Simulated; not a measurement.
# The hydrogen interstitial H_i (antibonding, by B) in B (R-3m) at charge −1, part 2 of 2

Wanted: the geometry of H_i (antibonding, by B) at charge −1 in B (R-3m), and the states that it brings. We take a cell of 96 host atoms with 1 H put in.

Plane-wave PAW DFT, PBEsol; relaxation and single points of a defect supercell at fixed charge in a uniform background.

So far: The structure; Relaxing the atoms, PBEsol.

**2. Relaxing the atoms, PBEsol (continued)**

Level of this step: plane-wave PAW DFT, PBEsol; relaxation of all atoms of a defect supercell at fixed charge in a uniform background; PAW set soft_1.

Step by step:

| step | energy less that of the first step (eV) | largest force component (eV/Å) |
| --- | --- | --- |
| 1 | 0.0000 | 2.1213 |
| 2 | -2.2180 | 1.5005 |
| 3 | -3.5080 | 1.1931 |
| 4 | -3.7761 | 0.8457 |
| 5 | -3.9424 | 0.3028 |
| 6 | -4.0283 | 0.2564 |
| 7 | -4.0717 | 0.2725 |
| 8 | -4.1082 | 0.3772 |
| 9 | -4.2312 | 0.4921 |
| 10 | -4.3121 | 0.5191 |
| 11 | -4.2392 | 1.8629 |
| 12 | -4.3897 | 0.2941 |
| 13 | -4.0535 | 1.6288 |
| 14 | -4.4124 | 0.2102 |
| 15 | -4.4282 | 0.1789 |
| 16 | -4.4316 | 0.0963 |
| 17 | -4.4331 | 0.0452 |
| 18 | -4.4335 | 0.0101 |
| 19 | -4.4335 | 0.0101 |

Relaxation steps 11, 13 were tried and not accepted.

The atoms that moved most (Å, from the sites as typed, ahead of the random displacement, the mean shift of all atoms taken out):

| atom | dx | dy | dz | length |
| --- | --- | --- | --- | --- |
| H97 | -1.284 | -0.165 | 0.670 | 1.458 |
| B80 | 0.013 | -0.150 | 0.234 | 0.279 |
| B79 | 0.124 | 0.173 | -0.090 | 0.231 |
| B81 | -0.096 | 0.173 | -0.090 | 0.218 |
| B52 | 0.057 | -0.179 | 0.051 | 0.195 |
| B29 | -0.030 | -0.179 | 0.051 | 0.189 |
| B95 | 0.098 | 0.136 | -0.044 | 0.173 |
| B94 | -0.071 | 0.136 | -0.043 | 0.159 |

The largest force component ends at 0.0101 eV/Å, within the tolerance of 0.02 eV/Å. The energy fell by 4.43 eV, counted from the randomly displaced start.

Neighbours of H97 at the end:

| atom | distance (Å) |
| --- | --- |
| B80 | 1.221 |
| B79 | 2.057 |
| B81 | 2.059 |
| B29 | 2.127 |
| B52 | 2.129 |
| B85 | 2.483 |
| B87 | 2.486 |
| B82 | 2.528 |
| B83 | 2.530 |
| B30 | 2.558 |
| B54 | 2.561 |

Among the atoms that came to bonding distance: B79–B81 1.77 Å (from 1.99); B80–H97 1.22 Å (from 1.59).

**3. Single point**

The relaxed structure is kept and the sampling changed to a 2×2×2 shifted mesh. This run also reports how far each state near the gap is spread.

The sampling is now a 2×2×2 shifted mesh.

qm1.point/input.yaml

```yaml
crystal:
  checkpoint: "../qm1.relax.run"
  host: checkpoint
total_charge: -1
basis:
  ecutwfc: 420
  xc_grid: 2
hamiltonian:
  xc: pbesol
  pseudopotentials: { kind: paw, paw: { folder: soft_1 }, xc_functional: pbe }
kpoints:
  mp_grid: { grid: [2, 2, 2], shift: [0.5, 0.5, 0.5] }
scf:
  occupations: { method: fermi_dirac, width: 0.01 }
  max_iter: 60
output:
  forces: true
  eigenvalues: true
  charged_corrections:
    epsilon: [10.4, 10.4, 7.74]
    static_epsilon: [10.58, 10.58, 7.78]
    defect_position: [0.809338, 0.54359, 0.249125]
  eigenstates: { localisation: true }
  populations: true
  band_densities: [{ bands: [v1, v1] }, { bands: [c1, c1] }]
  write_density: true
  write_potential: true
  volumetric_format: npy
checkpoint:
  read: "../qm1.relax.run"
  write: "../qm1.point.run"
  compress: false
  write_wavefunctions: false
  write_every: 100000
```

The run is started by

```sh
$ dft run input.yaml --threads 4 --pin off --max-ram 7536MiB --backend cpu --events-out ev --progress --plain --runs-dir out
```

Numbers of over 12 decimals in the logs are rounded to 6 here.

The log of the run:

```text
Error: inconsistent input (output.charged_corrections.static_epsilon): in a host of one element the moves of its sublattices along the charge's field cancel in the sum by which one of two constants is taken: a run that moves no atom types one constant, with [...]
```

The job ended after 0.15 s (4 threads of Arm Neoverse V1, shared host; peak memory 0.099 GiB).

The input was rejected at the start.

The program's message: “Error: inconsistent input (output.charged_corrections.static_epsilon): in a host of one element the moves of its sublattices along the charge's field cancel in the sum by which one of two constants is …”

**4. Outcome**

```json
{
  "charge": "−1",
  "total moment": "none, the run has no spin polarisation",
  "energy gained in the first finished relaxation of this state as set up": "4.43 eV, from the start as set up",
  "largest displacement from the places given at the start": "1.46 Å",
  "neighbours of H97": "B 1.22, B 2.06, B 2.06, B 2.13, B 2.13, B 2.48, B 2.49, B 2.53, B 2.53 Å"
}
```

What this shows: At charge −1 the cell relaxes by 4.43 eV from its start (a figure that depends in part on that start) in its first finished relaxation; after the last one (PBEsol) atoms stand up to 1.46 Å from the places given at the start. The energy fell by 4.433 eV from the randomly displaced start; against the sites as typed, H97 ends farthest off, by 1.46 Å, once the mean shift is taken out. H97 ends 1.46 Å from where it was put, so the defect's name tells the start alone. The character of the states at the filling edge was not obtained, because no run with that analysis finished for this charge. Keep in mind: one k-point off the zone centre stands for the whole zone; PBEsol makes the gap too small and tends to spread out bound carriers.

[Logs are printed without paths, hosts, clocks, repeated set-up lines and the standing remarks that a program may print on its own settings, such as how far it seeks lower states.]

[Hosts, paths, dates, database ids (printed as entryN), source tags and the programs' standing remarks are cut or masked in the printed files.]

[A defect's name tells the site on which it was built; relaxed atoms can leave that site.]

[For some hosts the program warned that the k-mesh of the response run may be too coarse for force constants and the static dielectric constant; such warnings are not shown here.]
